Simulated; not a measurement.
# Charge state +2 of P_Ca in CaO (Fm-3m), part 2 of 2

One charge state (+2) of a substitutional impurity in CaO (Fm-3m), run in a cell of 54 host atoms with 1 Ca taken out and 1 P put in.

Plane-wave PAW DFT, r2SCAN; relaxation and single points of a defect supercell at fixed charge in a uniform background.

So far. Step 2 (Relaxation, r2SCAN): Among the atoms that came to bonding distance: O28–P51 1.60 Å (from 2.40); O44–P51 1.60 Å (from 2.40); O46–P51 1.60 Å (from 2.40).

### 3. Single point on the relaxed structure

Level of this step: plane-wave PAW DFT, r2SCAN; single point of a charged defect supercell on the structure relaxed with r2SCAN; PAW set soft_1.

The relaxed structure is kept and the sampling changed to a 2×2×2 shifted mesh. This run also reports how far each state near the gap is spread, and the spin density at the nuclei.

The sampling is now a 2×2×2 shifted mesh.

qp2_M1.point/input.yaml reads:

```yaml
crystal:
  checkpoint: "../qp2_M1.relax.run"
  host: checkpoint
total_charge: 2
basis:
  ecutwfc: 500
  xc_grid: 2
hamiltonian:
  xc: r2scan
  pseudopotentials: { kind: paw, paw: { folder: soft_1 } }
kpoints:
  mp_grid: { grid: [2, 2, 2], shift: [0.5, 0.5, 0.5] }
magnetization:
  spin_polarized: true
  initial_magnetization: 1
  spin_locking: { lock_magnetization: hard }
scf:
  occupations: { method: fermi_dirac, width: 0.01 }
  max_iter: 100
output:
  forces: true
  eigenvalues: true
  charged_corrections:
    epsilon: 3.85
    static_epsilon: 16.67
    defect_position: [0.666667, 0.666667, 0.333333]
  eigenstates: { localisation: true }
  populations: true
  efg: {}
checkpoint:
  read: "../qp2_M1.relax.run"
  write: "../qp2_M1.point.run"
  compress: false
  write_wavefunctions: false
  write_every: 100000
```

The run is started by

```
$ dft run input.yaml --threads 4 --pin off --max-ram 15073MiB --backend cpu --events-out ev --progress --plain --runs-dir out
```

Numbers of over 12 decimals in the logs are rounded to 6 here.

Output:

```text
[...]
crystal.checkpoint: the structure is that of <dir>, a `relax` run, at its step 11: its result, under r2scan at a charge of 2 e; 54 atoms read, 0 with a starting moment; crystal.structure_sha256 for this input is
[...]
Crystal: 54 atoms, lattice volume = 744.345 Å³
Basis set: ecut = 500 eV, 18883 PW (Γ), exchange–correlation on 150×150×150 points (8 copies of the dense FFT grid, shifted against one another)
Bands: 267, of which v1, the nominal top of the filled ones, is band 213 counted from 1 (212 counted from 0)
Symmetry: 1 space group operations
[...]
k-points: 4 of 8 (time reversal used)
[...]
Stability of the state it starts from, as read at its close in the collinear treatment: not read, because the mixer in use, unlike msr1, does not test its closes by its own steps (another_mixer); its run was given moments
Starting moments: Σ|m| = 1 μB on 54 of 54 sites; this step starts from the density that it was given
[...]
SCF iter   8: F=-63591.660433 eV  HF=-63591.660433 eV  |F-HF|=4.16e-9  |Δ(HF+E_count)|=   1.88e-8  Δρ=7.50e-7 (↑7.50e-7 ↓6.58e-7)  dr2=9.71e-9  dr2_τ=2.43e-10  dr2_m=4.26e-10  M=1.000 μB ∫|m|=1.132 μB  ethr=2.35e-11  ⟨swp⟩=17.0  Hψ=11078  notcnv=0
SCF 1 converged in 8 iterations: F = -63591.660433 eV  dr2 = 9.71e-9
[...]
this state was not tested for a lower state beside it, because the mixer in use, unlike msr1, does not test its closes by its own steps (another_mixer; see scf.mixing.algorithm and scf.lower_state_search)
SCF converged after 8 iterations
Magnetization: 1.0000 μB (213.0000 up, 212.0000 down)
Absolute magnetization: 1.1374 μB (∫|ρ↑−ρ↓|, with the PAW one-centre terms)
[...]
Per-site moments (μB) at R_I (Å): [(0.00245549, 0.937263), (0.00168335, 0.936415), (-1.8661078891439645e-5, 0.987517), [... 51 left out ...]
Free energy (F): -63591.660433 eV
[...]
Internal energy: -63591.660433 eV  (E = F + TS)
E sigma→0 (E₀):  -63591.660433 eV
Fermi energy:    8.811813 (↑ 9.985281, ↓ 8.455707) eV
[...]
--- Forces (eV/Å), atoms counted from 1 ---
  atom   1  Ca     0.00835161     0.00459769     0.00644741
  atom   2  O     -0.00835947     0.00378853    -0.00074746
  [... 18 atoms left out ...]
  atom  21  Ca    -0.00636805     0.00574921    -0.00052250
  [... 6 atoms left out ...]
  atom  28  O     -0.00832820    -0.00605606    -0.05429427
  [... 3 atoms left out ...]
  atom  32  O      0.00168978    -0.00638471     0.00172094
  [... 1 atom left out ...]
  atom  34  O      0.00132949    -0.00249628    -0.00810456
  [... 2 atoms left out ...]
  atom  37  Ca    -0.00043246     0.00647497    -0.00662635
  [... 1 atom left out ...]
  atom  39  Ca     0.00315582    -0.00009257     0.00328162
  [... 4 atoms left out ...]
  atom  44  O     -0.05609463    -0.00492499    -0.00797658
  [... 1 atom left out ...]
  atom  46  O      0.00474964     0.05655544     0.00584487
  [... 3 atoms left out ...]
  atom  50  O     -0.00856972    -0.00270519     0.00106819
  atom  51  P      0.03976406    -0.03470737     0.03895607
  [... 3 atoms left out ...]
  max |Σ_I F_I| component: 1.88e-2 eV/Å
--- PAW observables at the nuclei: V_zz in 10²¹ V/m², potentials from the cell's mean, atoms counted from 1 ---
  [... 40 lines on atoms farther from the defect left out ...]
  atom  21  Ca V_zz =    +1.247012   η = 0.3863   by run symmetry: allowed
            electrostatic potential = -2216.797007 V   contact ρ = 41613.794913 e/Å³   contact ρ_s (e/Å³): all electrons -0.034312, valence -0.035046
  [... 12 lines on atoms farther from the defect left out ...]
  atom  28  O  V_zz =    +9.260120   η = 0.1146   by run symmetry: allowed
[...]
atom  32  O  V_zz =    +1.706246   η = 0.0443   by run symmetry: allowed
[...]
atom  34  O  V_zz =    +1.695801   η = 0.0404   by run symmetry: allowed
[...]
atom  37  Ca V_zz =    +1.247219   η = 0.3884   by run symmetry: allowed
[...]
atom  39  Ca V_zz =    +1.256090   η = 0.3579   by run symmetry: allowed
[...]
atom  44  O  V_zz =    +9.259087   η = 0.1146   by run symmetry: allowed
[...]
atom  46  O  V_zz =    +9.260710   η = 0.1165   by run symmetry: allowed
[...]
atom  50  O  V_zz =    +1.691004   η = 0.0407   by run symmetry: allowed
[...]
atom  51  P  V_zz =    -5.411903   η = 0.0029   by run symmetry: allowed
[...]
--- Charged-cell corrections in eV (Makov–Payne, q = +2.000 e, ε = 3.850 of the electrons, 16.670 with the ions) ---
[...]
E_corr1          = +2.383980  (monopole, q²α_M/2εL)
  F Makov-Payne    = n/a  (the rows are of the electrons' constant alone; dft place-levels tells what screens the charge)
[...]
--- Band table (eV; the first three rows and the last of 8) ---
[...]
[... further k-points left out ...]
--- Löwdin populations: 54 sites ---
  site symbol       q [e]    m [muB]
     0     Ca      8.3277     0.0009
     1      O      7.3565     0.0019
  [... 18 atoms left out ...]
    20     Ca      8.3313    -0.0012
  [... 6 atoms left out ...]
    27      O      6.9705     0.0734
  [... 3 atoms left out ...]
    31      O      7.3155     0.0751
  [... 1 atom left out ...]
    33      O      7.3155     0.0752
  [... 2 atoms left out ...]
    36     Ca      8.3313    -0.0012
  [... 1 atom left out ...]
    38     Ca      8.3313    -0.0012
  [... 4 atoms left out ...]
    43      O      6.9705     0.0734
  [... 1 atom left out ...]
    45      O      6.9707     0.0734
  [... 3 atoms left out ...]
    49      O      7.3156     0.0750
    50      P      3.4344     0.5042
  [... 3 atoms left out ...]
  spilling = 0.017989 (of n_electrons = 425.000000)
```

The job ended after 4.4 min (4 threads of Arm Neoverse V1, shared host; peak memory 5.2 GiB; 16 min of CPU time).

The column dr2 measures how far the density is from self-consistency, as an energy; F and HF (Harris–Foulkes) agree once it is small.

Under r2SCAN at a 2×2×2 shifted mesh the largest force component on this structure is 0.06 eV/Å.

From eigenstates.tsv, first k-point; energies on the run's zero. The participation number counts the atoms that a state is spread over, of 54; bands count from 0.

```tsv
spin	band	energy (eV)	occupation	participation	largest share on	share
down	206	7.096	1.00	20.0	O50	0.09
down	207	7.128	1.00	9.8	O32	0.27
down	208	7.166	1.00	7.2	O34	0.25
down	209	7.193	1.00	17.6	O32	0.15
down	210	7.319	1.00	20.1	O20	0.10
down	211	7.326	1.00	20.8	O50	0.08
down	212	9.582	0.00	4.7	P51	0.42
down	213	12.137	0.00	42.3	Ca7	0.04
down	214	12.163	0.00	42.4	Ca11	0.04
down	215	12.206	0.00	43.7	Ca7	0.04
down	216	12.537	0.00	38.3	Ca11	0.05
up	207	7.045	1.00	19.8	O32	0.11
up	208	7.084	1.00	21.2	O50	0.07
up	209	7.165	1.00	17.5	O20	0.14
up	210	7.300	1.00	19.2	O20	0.11
up	211	7.304	1.00	18.7	O20	0.11
up	212	7.997	1.00	6.5	P51	0.30
up	213	12.133	0.00	42.1	Ca7	0.04
up	214	12.161	0.00	42.4	Ca11	0.04
up	215	12.203	0.00	43.8	Ca7	0.04
up	216	12.515	0.00	38.4	Ca11	0.05
up	217	12.594	0.00	37.4	Ca7	0.06
```

Under r2SCAN at the first k-point of a 2×2×2 shifted mesh, the highest filled state is spin up, spread over 7 of 54 atoms, and the lowest empty one, 1.58 eV above it, is spin down, spread over 5 of 54 atoms.

Löwdin populations of the atoms near the centre, and their excess over far atoms of the same element, which can also hold differences between inequivalent host sites (the log counts sites from 0):

```tsv
atom	distance from the centre (Å)	electrons	excess
P51	0.53	3.434	-
O44	1.87	6.970	-0.386
O28	1.87	6.971	-0.386
O46	1.87	6.971	-0.386
O32	2.53	7.315	-0.041
O50	2.54	7.316	-0.041
O34	2.54	7.316	-0.041
Ca37	3.28	8.331	0.001
```

The largest moments in the atoms' spheres: P51 0.13, O34 0.08, O32 0.08, O50 0.08, O44 0.07, O28 0.07 μB.

Isotropic hyperfine couplings from the contact spin densities (Fermi contact term with core polarisation, no dipolar part), the largest:

```tsv
atom	isotope	distance from the centre (Å)	contact spin density (e/Å³)	A (MHz)
P51	31P	0.53	11.6	3124.0
O44	17O	1.87	0.402	-36.1
O28	17O	1.87	0.402	-36.1
O46	17O	1.87	0.401	-36.0
O34	17O	2.54	0.290	-26.1
O32	17O	2.53	0.290	-26.1
O50	17O	2.54	0.290	-26.0
Ca23	43Ca	4.81	0.0744	-3.3
Ca1	43Ca	4.81	0.0742	-3.3
Ca19	43Ca	4.81	0.0742	-3.3
```

From the caveats of place-levels on the r2SCAN run of this state at a 2×2×2 shifted mesh, each cut to its opening words:

- charge +2 (1 μB): it parts from the run at its places by a charge that spreads by about 2 Å along one vector (1.4 Å or more is wide), by its potential at epsilon 3.85, taken for [...]
- charge +2 (1 μB): its alignment with the host at atomic sites is doubtful: the cell is too small to show whether the defect's potential has decayed: take a larger one
- charge +2 (1 μB): flagged: stability check not made

### 4. Outcome

```json
{
  "charge": "+2",
  "total moment": "1.00 μB, locked in the input",
  "energy gained in the first finished relaxation of this state as set up": "5.01 eV, from the randomly displaced start",
  "largest displacement from the ideal sites": "0.54 Å",
  "neighbours of P51": "O 1.60, O 1.60, O 1.60, O 2.87, O 2.87, O 2.87 Å",
  "correction by place-levels, image charge and alignment (r2SCAN)": "0.39 eV",
  "move of P51 off its site": "0.53 Å",
  "highest filled state at the first k-point": "spin up, spread over 7 of 54 atoms",
  "lowest empty state at the first k-point": "1.58 eV above it, spin down, spread over 5 of 54 atoms",
  "largest contact hyperfine coupling": "3124 MHz (31P, P51)"
}
```

At charge +2 the cell relaxes by 5.01 eV from its start (a figure that depends in part on that start) in its first finished relaxation; after the last one (r2SCAN) atoms stand up to 0.54 Å from the ideal sites; at the first k-point the highest filled state is spread over 7 of 54 atoms and the lowest empty one lies 1.58 eV above it. place-levels (r2SCAN) holds charge +2 at 1 μB, and puts (+2/+1) at 1.20 eV above the valence top, with a gap of 4.20 eV. The energy fell by 5.012 eV from the randomly displaced start; against the sites as typed, O44 ends farthest off, by 0.54 Å, once the mean shift is taken out. Against a neutral run at the same places, place-levels reads the difference in charge as wide (2.01 Å where it is widest against the cell, wide from 1.44 Å); the carrier so read can be that of either run. Limits: r2SCAN makes the gap too small and tends to spread out bound carriers.

[Logs are printed without paths, hosts, clocks, repeated set-up lines and the standing remarks that a program may print on its own settings, such as how far it seeks lower states.]

[Hosts, paths, dates, database ids (printed as entryN), source tags and the programs' standing remarks are cut or masked in the printed files.]

[A defect's name tells the site on which it was built; relaxed atoms can leave that site.]

[For some hosts the program warned that the k-mesh of the response run may be too coarse for force constants and the static dielectric constant; such warnings are not shown here.]
